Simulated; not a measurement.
# Bands by layer and vacuum level of the (211) face of bcc Li (8-atom slab), part 2 of 4

Aim: the bands that angle-resolved photoemission would see on the (211) face of bcc Li (8-atom slab), and the vacuum level.

DFT, PBE, plane-wave PAW, default files, scalar-relativistic (the session's first sound run).

So far, work function, upper face (eV): step 3 (relaxing the atoms) 2.99.

**4. Bands by layer**

This is the main run. States are solved along the surface zone's path and weighed by where they lie along the normal, since photoemission sees the top layers.

input.yaml

```yaml
crystal:
  lattice:
    - [5.8195156884, 0.0, 0.0]
    - [-7.4066563307, 2.5917898158, 0.0]
    - [0.0, 0.0, 26.0286600801]
  atoms:
    - { symbol: Li, position: [0.7493595037, 0.7493595037, 0.680271613] }
    - { symbol: Li, position: [0.3283022709, 0.8283022709, 0.632977837] }
    - { symbol: Li, position: [0.1066787853, 0.1066787853, 0.5791273235] }
    - { symbol: Li, position: [0.7499999998, 0.2499999998, 0.527520927] }
    - { symbol: Li, position: [0.4166666668, 0.4166666668, 0.472479073] }
    - { symbol: Li, position: [0.0599878813, 0.5599878813, 0.4208726765] }
    - { symbol: Li, position: [0.8383643958, 0.8383643958, 0.367022163] }
    - { symbol: Li, position: [0.4173071629, 0.9173071629, 0.319728387] }
kpoints:
  mp_grid: { grid: [20, 20, 1] }
scf:
  occupations: { method: fermi_dirac, width: 0.05 }
  n_extra_bands: 8
hamiltonian:
  xc: pbe
  pseudopotentials: { kind: paw }
output:
  forces: true
  write_potential: true
  volumetric_format: []
  efg: { contact_densities: true }
  dos:
    projected: true
    de: 0.05
    e_range: [-30, 12]
    method: { smearing: { sigma: 0.15, scheme: gaussian } }
  eigenstates:
    kpoints:
      - [0.5, 0.0, 0.0]
      - [0.45833333, 0.0, 0.0]
      - [0.41666667, 0.0, 0.0]
      - [0.375, 0.0, 0.0]
      - [0.33333333, 0.0, 0.0]
      - [0.29166667, 0.0, 0.0]
      # [... 40 more points ...]
      - [0.25, -0.25, 0.0]
      - [0.375, -0.375, 0.0]
    e_range: [-8.0, 4.0]
    unfold:
      supercell_matrix: [[1, 0, 0], [0, 1, 0], [0, 0, 1]]
      layers:
        axis: 3
        edges: [0.153677, 0.389916, 0.458719, 0.541281, 0.610084, 0.846323]
```

Run with:

```sh
$ dft run input.yaml --threads 2 --pin off --max-ram 4096MiB --backend cpu --events-out ev --progress --plain --runs-dir out
```

Numbers of over 12 decimals in the logs are rounded to 6 here.

Log:

```text
[...]
Crystal: 8 atoms, lattice volume = 392.589 Å³
Basis set: ecut = 420 eV, 7661 PW (Γ), FFT grids on a1+a2, −2a1−a2, a3, exchange–correlation on 48×72×360 points (8 copies of the dense FFT grid, shifted against one another)
Bands: 20, of which v1, the nominal top of the filled ones, is band 12 counted from 1 (11 counted from 0)
Symmetry: 4 space group operations
[...]
k-points: 121 of 400
[...]
SCF iter   1: F=—  HF=-1636.530581 eV  |F-HF|=—  |Δ(HF+E_count)|=         —  Δρ=5.80e-4  dr2=2.88e-2  ethr=1.77e-3  ⟨swp⟩=10.7  Hψ=17903  notcnv=0  defer=15
[...]
SCF iter   6: F=-1636.528757 eV  HF=-1636.528757 eV  |F-HF|=1.07e-8  |Δ(HF+E_count)|=   2.56e-7  Δρ=1.05e-6  dr2=1.57e-8  ethr=4.17e-10  ⟨swp⟩=14.3  Hψ=14854  notcnv=0
SCF 1 converged in 6 iterations: F = -1636.528757 eV  dr2 = 1.57e-8
[...]
SCF converged after 6 iterations
Free energy (F): -1636.528757 eV
[...]
Internal energy: -1636.496641 eV  (E = F + TS)
E sigma→0 (E₀):  -1636.512699 eV
Entropy (-TS):   -0.032115 eV (-4.014 meV/atom)
Fermi energy:    -1.224438 eV
[...]
--- Forces (eV/Å), atoms counted from 1 ---
  atom   1  Li     0.00018872    -0.00030818    -0.00368459
  atom   2  Li     0.00086378    -0.00141055    -0.00394957
  atom   3  Li     0.00048412    -0.00079057     0.00714390
  atom   4  Li     0.01653357    -0.02699921    -0.01065183
  atom   5  Li    -0.01653357     0.02699921     0.01065183
  atom   6  Li    -0.00048412     0.00079057    -0.00714390
  atom   7  Li    -0.00086378     0.00141055     0.00394957
  atom   8  Li    -0.00018872     0.00030818     0.00368459
  max |Σ_I F_I| component: 1.73e-18 eV/Å
[...]
atom   1  Li V_zz =    +0.078773   η = 0.6467   by run symmetry: allowed
            electrostatic potential = -158.491170 V   contact ρ = 94.831236 e/Å³
  atom   2  Li V_zz =    +0.051482   η = 0.3615   by run symmetry: allowed
            electrostatic potential = -159.016164 V   contact ρ = 94.747890 e/Å³
  atom   3  Li V_zz =    -0.016627   η = 0.1243   by run symmetry: allowed
            electrostatic potential = -159.182028 V   contact ρ = 94.723154 e/Å³
  atom   4  Li V_zz =    -0.006438   η = 0.9837   by run symmetry: allowed
            electrostatic potential = -159.162477 V   contact ρ = 94.734103 e/Å³
  atom   5  Li V_zz =    -0.006438   η = 0.9837   by run symmetry: allowed
            electrostatic potential = -159.162477 V   contact ρ = 94.734103 e/Å³
  atom   6  Li V_zz =    -0.016627   η = 0.1243   by run symmetry: allowed
            electrostatic potential = -159.182028 V   contact ρ = 94.723154 e/Å³
  atom   7  Li V_zz =    +0.051482   η = 0.3615   by run symmetry: allowed
            electrostatic potential = -159.016164 V   contact ρ = 94.747890 e/Å³
  atom   8  Li V_zz =    +0.078773   η = 0.6467   by run symmetry: allowed
            electrostatic potential = -158.491170 V   contact ρ = 94.831236 e/Å³
--- Band table (eV; the first three rows and the last of 121) ---
  k-point 0: bands = [... 8 lower, -4.6192, -4.1394, -3.2713, -2.1971, -1.1807, -0.9228, -0.3537, -0.0591, ... 4 higher]
  k-point 1: bands = [... 8 lower, -4.5772, -4.0975, -3.2287, -2.1526, -1.1340, -0.9607, -0.4040, -0.0283, ... 4 higher]
  k-point 2: bands = [... 8 lower, -4.4514, -3.9716, -3.1013, -2.0197, -1.0521, -0.9939, -0.5197, 0.0472, ... 4 higher]
  k-point 120: bands = [... 8 lower, -3.4823, -3.4823, -3.0047, -3.0047, -2.1175, -2.1175, -1.0940, -1.0940, ... 4 higher]
```

Elapsed: 41 s, on 2 threads of Arm Neoverse V1, shared host; peak memory 1 GiB.

This step gave:

- free energy: -1636.5288 eV
- energy at zero smearing: -1636.5127 eV
- smearing term TS: 0.03212 eV
- share of occupied states in no projected shell: 0.091 of the occupied states in the window
- DOS at the Fermi level: 3.948 states/eV/cell
- work function, upper face: 2.984 eV
- work function, lower face: 2.984 eV

A(k,E), total over k along the path and E. Zero: Fermi level.

Values in eV⁻¹, 12 rows by 16 columns, each cell a mean:
```
0.69 1.90 2.13 1.78 1.54 1.37 1.91 1.07 1.66 1.92 1.36 1.66 1.98 1.81 1.60 1.18
2.27 2.39 1.66 1.82 2.12 2.07 2.63 2.81 1.83 1.79 2.32 2.67 1.42 1.84 1.98 1.47
2.52 2.03 2.12 2.46 2.30 2.69 3.06 2.45 2.09 1.33 1.94 3.00 2.17 2.49 2.53 2.27
1.76 1.86 2.37 1.52 1.18 1.06 1.16 1.40 1.90 0.85 1.32 1.44 3.03 1.69 1.19 2.40
0.35 1.54 1.98 0.86 0.80 1.34 0.58 1.63 1.60 1.22 0.89 0.09 1.20 1.17 0.62 2.02
0.04 0.09 1.17 1.14 1.10 1.28 0.07 1.54 1.85 1.49 0.07 0.03 0.32 1.45 1.08 1.80
0.02 0.03 0.20 1.58 1.66 0.30 0.02 0.09 0.47 0.12 0.02 0.02 0.04 0.80 1.89 0.69
0.01 0.02 0.03 0.10 0.10 0.03 0.01 0.03 0.04 0.03 0.01 0.01 0.02 0.05 0.13 0.05
0.01 0.01 0.02 0.03 0.03 0.02 0.01 0.02 0.02 0.01 0.01 0.01 0.01 0.02 0.03 0.02
0.01 0.01 0.01 0.01 0.01 0.01 0.01 0.01 0.01 0.01 0.01 0.01 0.01 0.01 0.02 0.01
0.00 0.01 0.01 0.01 0.01 0.01 0.01 0.01 0.01 0.01 0.01 0.01 0.01 0.01 0.01 0.01
0.00 0.00 0.01 0.01 0.01 0.01 0.00 0.01 0.01 0.01 0.00 0.00 0.01 0.01 0.01 0.01
```
Columns: k along the path (Å⁻¹) from 0 to 6.29 (not evenly spaced); rows upwards: E (eV) from -7.7 to 2.13.

A(k,E), top over k along the path and E. Zero: Fermi level.

Ten even steps from '_' (0.00 eV⁻¹) to '@' (1.18 eV⁻¹), each cell a mean:
```
__--++%%%%##++++++**::==--..__--**--------::--==%%##++++::__
..::==::++++==..--==++++==++++%%::====--..--++**::------%%==
==******++::==##++::++==**@@@@::++##::====**::--====++##--@@
**++++--==##----==%%++**##@@::****::::++%%@@##==**++++--==::
##==::--==--%%**##--++==**++**------::--##==++====++####++**
++::==**--**::....--::----__--****::..--====****++==....++==
..==::==**--==--==::::==....++--..__----....==++==--==--++++
__::==**++--..::....----____++++--==::::____..==::....::::==
____..::==--::__::----..__..**--::..--________..----::..==**
________::::::==--::--____..++======..__________--::--==::++
__________----..::--..______::::::::____________..==::..--::
__________..--==--..______________________________::--==::__
____________..::..__________________________________..::____
____________________________________________________________
____________________________________________________________
____________________________________________________________
____________________________________________________________
____________________________________________________________
____________________________________________________________
____________________________________________________________
____________________________________________________________
____________________________________________________________
```
Columns: k along the path (Å⁻¹) from 0 to 6.29 (not evenly spaced); rows upwards: E (eV) from -7.7 to 2.13.

A(k,E), middle over k along the path and E. Zero: Fermi level.

Values in eV⁻¹, 12 rows by 16 columns, each cell a mean:
```
0.12 0.25 0.15 0.23 0.30 0.21 0.31 0.15 0.11 0.37 0.25 0.25 0.20 0.14 0.29 0.07
0.40 0.38 0.21 0.28 0.22 0.35 0.44 0.30 0.28 0.29 0.37 0.48 0.23 0.38 0.23 0.12
0.51 0.47 0.44 0.41 0.47 0.45 0.63 0.40 0.35 0.18 0.42 0.56 0.46 0.34 0.47 0.33
0.32 0.25 0.37 0.21 0.11 0.22 0.20 0.40 0.30 0.21 0.23 0.34 0.58 0.32 0.11 0.49
0.09 0.37 0.43 0.21 0.19 0.23 0.14 0.21 0.41 0.19 0.19 0.02 0.21 0.27 0.14 0.36
0.01 0.02 0.23 0.16 0.17 0.23 0.02 0.36 0.27 0.31 0.02 0.01 0.08 0.20 0.22 0.33
0.00 0.01 0.05 0.34 0.35 0.08 0.00 0.02 0.13 0.03 0.00 0.00 0.01 0.21 0.35 0.18
0.00 0.00 0.01 0.02 0.02 0.01 0.00 0.01 0.01 0.01 0.00 0.00 0.00 0.01 0.03 0.01
0.00 0.00 0.00 0.01 0.01 0.00 0.00 0.00 0.00 0.00 0.00 0.00 0.00 0.00 0.01 0.00
0.00 0.00 0.00 0.00 0.00 0.00 0.00 0.00 0.00 0.00 0.00 0.00 0.00 0.00 0.00 0.00
0.00 0.00 0.00 0.00 0.00 0.00 0.00 0.00 0.00 0.00 0.00 0.00 0.00 0.00 0.00 0.00
0.00 0.00 0.00 0.00 0.00 0.00 0.00 0.00 0.00 0.00 0.00 0.00 0.00 0.00 0.00 0.00
```
Columns: k along the path (Å⁻¹) from 0 to 6.29 (not evenly spaced); rows upwards: E (eV) from -7.7 to 2.13.

Peaks of A(k,E) at the labelled points: for each region the eleven nearest the zero at most, each over 6 % of that point's highest, and the highest may be left out; weight and spread sum the levels within three half widths or 0.3 eV, so near peaks share levels. Peaks of the spectral function, the first 40 of 88 rows:

| point | weight on | E (eV) | A (1/eV) | weight near the peak | rms spread of levels (eV) |
| --- | --- | --- | --- | --- | --- |
| (½,0) | total | -0.44 | 5.199 | 2 | 0.076 |
| (½,0) | total | -0.3 | 5.639 | 3 | 0.137 |
| (½,0) | total | -0.12 | 5.228 | 3 | 0.186 |
| (½,0) | total | 0.16 | 4.734 | 2 | 0.135 |
| (½,0) | total | 0.5 | 4.394 | 1 | 0 |
| (½,0) | total | 1.14 | 4.131 | 1 | 0 |
| (½,0) | top | -0.44 | 0.788 | 0.284 | 0.076 |
| (½,0) | top | -0.3 | 0.858 | 0.478 | 0.141 |
| (½,0) | top | -0.1 | 1.04 | 0.719 | 0.183 |
| (½,0) | top | 0.16 | 1.719 | 0.582 | 0.127 |
| (½,0) | top | 0.5 | 1.636 | 0.38 | 0 |
| (½,0) | top | 1.14 | 1.176 | 0.284 | 0 |
| (½,0) | middle | -0.42 | 1.223 | 0.581 | 0.073 |
| (½,0) | middle | -0.3 | 1.75 | 0.714 | 0.114 |
| (½,0) | middle | 0.16 | 0.29 | 0.169 | 0.111 |
| (½,0) | middle | 0.5 | 0.709 | 0.165 | 0 |
| (½,0) | middle | 1.14 | 1.008 | 0.248 | 0 |
| Γ | total | -3.4 | 4.095 | 1 | 0 |
| Γ | total | -2.92 | 4.125 | 1 | 0 |
| Γ | total | -2.04 | 4.04 | 1 | 0 |
| Γ | total | -0.98 | 4.04 | 1 | 0 |
| Γ | total | 0.04 | 4.421 | 2 | 0.129 |
| Γ | total | 0.3 | 4.488 | 2 | 0.129 |
| Γ | total | 0.88 | 4.386 | 2 | 0.147 |
| Γ | total | 1.16 | 4.382 | 2 | 0.147 |
| Γ | total | 2.02 | 4.57 | 2 | 0.111 |
| Γ | top | -3.4 | 0.556 | 0.13 | 0 |
| Γ | top | -2.92 | 1.239 | 0.305 | 0 |
| Γ | top | -2.04 | 1.275 | 0.317 | 0 |
| Γ | top | -0.98 | 1.193 | 0.296 | 0 |
| Γ | top | 0.04 | 1.431 | 0.484 | 0.118 |
| Γ | top | 0.3 | 0.742 | 0.484 | 0.118 |
| Γ | top | 0.88 | 1.387 | 0.662 | 0.147 |
| Γ | top | 1.16 | 1.484 | 0.662 | 0.147 |
| Γ | top | 2.02 | 1.367 | 0.562 | 0.11 |
| Γ | top | 2.22 | 1.173 | 0.562 | 0.11 |
| Γ | middle | -3.4 | 1.239 | 0.311 | 0 |
| Γ | middle | -2.92 | 0.162 | 0.029 | 0 |
| Γ | middle | -2.04 | 1.102 | 0.276 | 0 |
| Γ | middle | -0.98 | 0.322 | 0.077 | 0 |

* holds the states left over by the projection beside any projected weight of its own. DOS against E, zero at the Fermi level; read off at these points; values in states/eV/cell:

| E (eV) | total | Li 2s | Li 2p* |
| --- | --- | --- | --- |
| -5.22 | 0 | 0 | 0 |
| -5.03 | 0 | 0 | 0 |
| -4.83 | 0 | 0 | 0 |
| -4.62 | 0 | 0 | 0 |
| -4.42 | 0 | 0 | 0 |
| -4.12 | 0 | 0 | 0 |
| -3.92 | 0 | 0 | 0 |
| -3.73 | 0.00110 | 0.00110 | 3.0e-6 |
| -3.52 | 0.0993 | 0.0990 | 2.8e-4 |
| -3.33 | 0.620 | 0.618 | 0.00207 |
| -3.12 | 0.859 | 0.855 | 0.00412 |
| -2.92 | 1.24 | 1.23 | 0.00993 |
| -2.73 | 1.64 | 1.62 | 0.0181 |
| -2.52 | 1.68 | 1.66 | 0.0241 |
| -2.23 | 1.77 | 1.74 | 0.0375 |
| -2.02 | 2.11 | 2.05 | 0.0553 |
| -1.82 | 2.58 | 2.50 | 0.0837 |
| -1.62 | 2.46 | 2.36 | 0.103 |
| -1.43 | 2.68 | 2.53 | 0.146 |
| -1.23 | 2.39 | 2.24 | 0.158 |
| -1.02 | 2.80 | 2.57 | 0.230 |
| -0.82 | 3.41 | 3.08 | 0.330 |
| -0.62 | 3.37 | 2.94 | 0.428 |
| -0.42 | 3.63 | 3.02 | 0.607 |
| -0.12 | 3.64 | 2.74 | 0.897 |
| -0.03 | 3.88 | 2.78 | 1.10 |
| 0.07 | 4.20 | 2.82 | 1.38 |
| 0.28 | 5.11 | 2.90 | 2.21 |
| 0.38 | 5.14 | 2.65 | 2.49 |
| 0.47 | 4.94 | 2.35 | 2.59 |
| 0.68 | 4.54 | 1.88 | 2.66 |
| 0.88 | 4.10 | 1.38 | 2.72 |
| 1.07 | 3.98 | 1.30 | 2.68 |
| 1.27 | 4.09 | 1.33 | 2.77 |
| 1.48 | 4.20 | 1.25 | 2.96 |
| 1.77 | 3.22 | 0.913 | 2.31 |
| 1.98 | 3.04 | 0.773 | 2.27 |
| 2.17 | 3.00 | 0.636 | 2.37 |
| 2.38 | 2.93 | 0.535 | 2.39 |
| 2.58 | 2.04 | 0.337 | 1.71 |

This run's widths, added to any smearing of the DOS itself: Gaussian 0.35 eV, Lorentzian 0.1 eV plus 0.03 an eV of depth. The intensity by binding energy, zero at the Fermi level; values in % of the maximum within 13 eV:

| binding energy (eV) | 21.2 eV | 40.8 eV | 1486.7 eV | 8047.8 eV |
| --- | --- | --- | --- | --- |
| -1.25 | 1.07 | 1.06 | 1.07 | 1.07 |
| -1.00 | 1.43 | 1.41 | 1.42 | 1.43 |
| -0.75 | 2.07 | 2.05 | 2.06 | 2.06 |
| -0.50 | 3.63 | 3.59 | 3.60 | 3.60 |
| -0.25 | 12.6 | 12.5 | 12.4 | 12.4 |
| 0.00 | 50.6 | 49.9 | 49.5 | 49.5 |
| 0.25 | 88.9 | 88.1 | 87.5 | 87.5 |
| 0.50 | 99.2 | 99.1 | 98.8 | 98.7 |
| 0.75 | 98.9 | 98.9 | 99.3 | 99.3 |
| 1.00 | 90.4 | 90.0 | 91.3 | 91.3 |
| 1.25 | 82.1 | 81.4 | 83.3 | 83.4 |
| 1.50 | 81.2 | 80.5 | 82.6 | 82.7 |
| 1.75 | 78.5 | 77.8 | 80.1 | 80.2 |
| 2.00 | 70.0 | 69.0 | 71.6 | 71.7 |
| 2.25 | 59.9 | 58.6 | 61.5 | 61.6 |
| 2.50 | 54.2 | 52.7 | 55.7 | 55.8 |
| 2.75 | 47.5 | 45.9 | 48.9 | 49.0 |
| 3.00 | 35.6 | 33.9 | 36.8 | 36.9 |
| 3.25 | 22.9 | 21.5 | 23.7 | 23.8 |
| 3.50 | 11.1 | 10.4 | 11.5 | 11.5 |
| 3.75 | 4.18 | 3.96 | 4.32 | 4.33 |
| 4.00 | 2.04 | 1.96 | 2.10 | 2.11 |
| 4.25 | 1.34 | 1.29 | 1.38 | 1.38 |
| 4.50 | 0.994 | 0.962 | 1.02 | 1.02 |
| 4.75 | 0.779 | 0.756 | 0.798 | 0.800 |
| 5.00 | 0.633 | 0.615 | 0.648 | 0.649 |

Maxima picked by a test of local sharpness, so broad peaks and shoulders can be missing; peaks within 0.45 eV of a curve's cut are left out. Valence peaks, by row:

| photon energy (eV) | binding energy (eV) | height (% of the maximum within 13 eV) | main shell | its share (%) |
| --- | --- | --- | --- | --- |
| 21.2 | 0.6 | 100 | Li 2s | 97.58 |
| 40.8 | 0.6 | 100 | Li 2s | 98.8 |
| 1487 | 0.65 | 100 | Li 2s | 99.96 |
| 8048 | 0.65 | 100 | Li 2s | 99.99 |

The planar mean, electrostatic potential oscillates, so the rows of the table below give means over windows of 1.3 Å about each position, cut where the curve ends. Its maxima inside the range that stand out by 2 % of the span (Å: eV): 9.0: -0.650, 10.3: 0.287, 11.6: 0.0103, 13.0: 0.381, 14.5: 0.0103, 15.8: 0.287, 17.1: -0.650. Its minima: 8.4: -1.82, 9.5: -1.58, 11.0: -1.43, 12.3: -1.42, 13.7: -1.42, 15.0: -1.43, 16.5: -1.58, 17.6: -1.82.

From the Fermi level. Planar mean, electrostatic potential against z; means over each step:

| z (Å) | planar mean, electrostatic potential (eV) |
| --- | --- |
| 0.65 | 2.98 |
| 1.95 | 2.98 |
| 3.25 | 2.98 |
| 4.55 | 2.98 |
| 5.85 | 2.88 |
| 7.15 | 1.91 |
| 8.45 | -1.10 |
| 9.75 | -0.797 |
| 11.05 | -0.734 |
| 12.35 | -0.692 |
| 13.65 | -0.684 |
| 14.95 | -0.735 |
| 16.25 | -0.778 |
| 17.55 | -1.12 |
| 18.85 | 1.85 |
| 20.15 | 2.87 |
| 21.45 | 2.98 |
| 22.75 | 2.98 |
| 24.05 | 2.98 |
| 25.35 | 2.98 |

Sums over each group's atoms; left-over states aren't shared out by site. Site centres, by row:

| group | element | shell | occupied states | centre of occupied part (eV) | centre up to the window's top (eV) |
| --- | --- | --- | --- | --- | --- |
| layer 1 | Li | 2s | 0.8763 | -1.176 | -0.296 |
| layer 2 | Li | 2s | 0.9189 | -1.424 | -0.6942 |
| layer 3 | Li | 2s | 0.9151 | -1.535 | -0.752 |
| middle | Li | 2s | 1.853 | -1.462 | -0.7761 |
| other layers | Li | 2s | 2.71 | -1.381 | -0.5724 |

Broadened DOS, unweighted empty DOS against E, zero at the Fermi level; read off at these points:

| E (eV) | broadened DOS, unweighted empty DOS (states/eV/cell) |
| --- | --- |
| -0.93 | 3.3e-5 |
| -0.82 | 2.5e-4 |
| -0.72 | 0.00151 |
| -0.62 | 0.00748 |
| -0.53 | 0.0303 |
| -0.42 | 0.101 |
| -0.33 | 0.279 |
| -0.23 | 0.642 |
| -0.12 | 1.24 |
| -0.03 | 2.06 |
| 0.07 | 2.95 |
| 0.17 | 3.76 |
| 0.28 | 4.33 |
| 0.38 | 4.63 |
| 0.47 | 4.72 |
| 0.57 | 4.65 |
| 0.68 | 4.52 |
| 0.78 | 4.37 |
| 0.88 | 4.24 |
| 0.97 | 4.14 |
| 1.07 | 4.09 |
| 1.18 | 4.07 |
| 1.27 | 4.05 |
| 1.38 | 4.01 |
| 1.48 | 3.91 |
| 1.57 | 3.76 |
| 1.68 | 3.57 |
| 1.77 | 3.39 |
| 1.88 | 3.24 |
| 1.98 | 3.12 |

Recipe: projected DOS times atomic cross section and asymmetry factor (unpolarised light, 54.7° from the beam), occupied states only, Fermi edge at 20 K, a Lorentzian width of 0.1 eV growing by 0.03 eV per eV of binding energy, and a resolution of 0.35 eV. Each atom is damped by exp[−depth/(λ cos θ)], θ = 0° from the normal, λ from the universal curve. Curves are cut 10 eV under the photon energy, above any shell that the free atom's threshold puts out of reach, or at the lower edge of the window: 5.2 eV at 21.2 eV, 5.2 eV at 40.8 eV, 5.2 eV at 1486.7 eV and 5.2 eV at 8047.8 eV. A star in tables and legends marks shells that hold the states left over by the projection (9.1 % of the filled ones), a stand-in for orbitals that the files don't project on. Matrix elements of the solid and inelastic losses aren't modelled, nor non-dipole terms, which matter above 3 keV.

How the area divides among the shells (%):

| shell | 21.2 eV | 40.8 eV | 1486.7 eV | 8047.8 eV |
| --- | --- | --- | --- | --- |
| Li 2s | 98.4 | 99.2 | 100.0 | 100.0 |
| Li 2p* | 1.6 | 0.8 | 0.0 | 0.0 |

(Continued in part 3 of 4.)

[Logs are printed without paths, hosts, clocks, repeated set-up lines and the standing remarks that a program may print on its own settings, such as how far it seeks lower states.]

[Hosts, paths, dates, database ids (printed as entryN), source tags and the programs' standing remarks are cut or masked in the printed files.]

[Maps of the electrostatic potential energy from the program leave out the sawtooth potential of an applied field or a dipole correction, so their vacuum need not be flat; work functions include it.]
